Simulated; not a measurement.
Computed results, one entry a study.

```
SiO2 (P4_2/mnm): from the cell to its phonons
1.0
     4.14564    0.00000    0.00000
     0.00000    4.14564    0.00000
     0.00000    0.00000    2.65564
Si O
2 4
Direct
  0.50000 0.50000 0.50000
  0.00000 0.00000 0.00000
  0.69437 0.69437 0.00000
  0.19437 0.80563 0.50000
  0.30563 0.30563 0.00000
  0.80563 0.19437 0.50000
# method: DFT LDA, scalar-relativistic, plane waves, PseudoDojo norm-conserving pseudopotentials
# program: unnamed code
# settings of one run: cutoff 1142.88 eV, 8×8×8 k-mesh, fixed occupations
# cost: 4 runs, 12 min in all on 4 threads of Arm Neoverse N1, shared host (the runs of this entry)
# notes: With the macroscopic field of the longitudinal modes the top of the zone-centre spectrum lies at 1053 cm⁻¹, against 950 cm⁻¹ without it. These are harmonic frequencies at zero temperature: anharmonic shifts, linewidths and thermal expansion are left out.
# space group after relaxation (within 0.01 Å): P4_2/mnm
# volume per atom: 7.61 Å³
# gap on the k-mesh: 5.98 eV
# highest optical mode at the zone centre (no LO-TO term): 950 cm⁻¹
# top of the zone-centre spectrum with the field: 1053 cm⁻¹
# lowest optical zone-centre mode: 222 cm⁻¹
# mean high-frequency dielectric constant: 3.38
# mean static dielectric constant: 10.2
# largest Born charge (third of the trace): 3.87 e
# imaginary modes at Γ (the only wavevector solved): none
```

[Logs are printed without paths, hosts, clocks, repeated set-up lines and the standing remarks that a program may print on its own settings, such as how far it seeks lower states.]

[Hosts, paths, dates, database ids (printed as entryN), source tags and the programs' standing remarks are cut or masked in the printed files.]
